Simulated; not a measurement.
# AlN (F-43m): refractive index against wavelength

The refractive index of AlN (F-43m) below the direct gap (4.19 eV on the mesh) is read from one computed spectrum, n = √(Re ε).

Symmetry: F-43m, No. 216, cubic system. The conventional cell has a = 4.368 Å, b = 4.368 Å, c = 4.368 Å, α = 90.00°, β = 90.00°, γ = 90.00°. Al on site a is surrounded by 4 N at 1.89 Å. Around N on site d lie 4 Al at 1.89 Å.

Method: PBE, independent particles, k-mesh 10×10×10 with interpolation inside its cells, Gaussian parameter 0.1 eV.

Launch of the response step: `dft run input.yaml --threads 4 --pin off --max-ram 8192MiB --backend cpu --events-out ev --progress --plain --runs-dir out`. The run took 2 s, on 4 threads of Intel(R) Xeon(R) Platinum 8488C (Sapphire Rapids) (shared host).

| wavelength (nm) | photon energy E (eV) | n |
| --- | --- | --- |
| 1310 | 0.946 | 2.1858 |
| 1064 | 1.165 | 2.1920 |
| 850 | 1.459 | ? |
| 700 | 1.771 | 2.2170 |
| 633 | 1.959 | 2.2273 |
| 532 | 2.331 | 2.2520 |
| 450 | 2.755 | 2.2887 |

In the single-oscillator model n² − 1 = E₀E_d/(E₀² − E²), so 1/(n² − 1) = E₀/E_d − E²/(E₀E_d) is linear in E².

Working, on the rows shown:

| x = E² (eV²) | y = 1/(n² − 1) |
| --- | --- |
| 0.895757 | 0.26471 |
| 1.35784 | 0.262821 |
| 3.13716 | 0.255422 |
| 3.83641 | 0.25247 |
| 5.43137 | 0.245609 |
| 7.59115 | 0.235952 |

Means: x̄ = 3.7083, ȳ = 0.25283. Σ(x − x̄)(y − ȳ) = -0.1364, Σ(x − x̄)² = 31.82. Slope = -0.1364 / 31.82 = -0.004286; intercept = ȳ − slope · x̄ = 0.26873. Turned back into n, the line misses the rows shown by at most 0.00093.

Problem. Predict the last column of the withheld row from the fit.

Solution. At x = 2.1276 the line gives y = 0.25961, that is 2.2027. The run gave 2.2026, so the interpolation is off by 0.00012, 0.1 % of the range in the table.

Refitted with all rows, the slope is -0.004288 and the intercept 0.26874. These give E₀ = √(intercept/−slope) = 7.92 eV and E_d = E₀/intercept = 29.5 eV; E₀ is 1.9 times the direct gap. The electronic limit at long wavelengths, without lattice vibrations, is n = √(1 + 1/intercept) = 2.173. Excitons are left out and so are local fields; PBE gaps are as a rule too small.
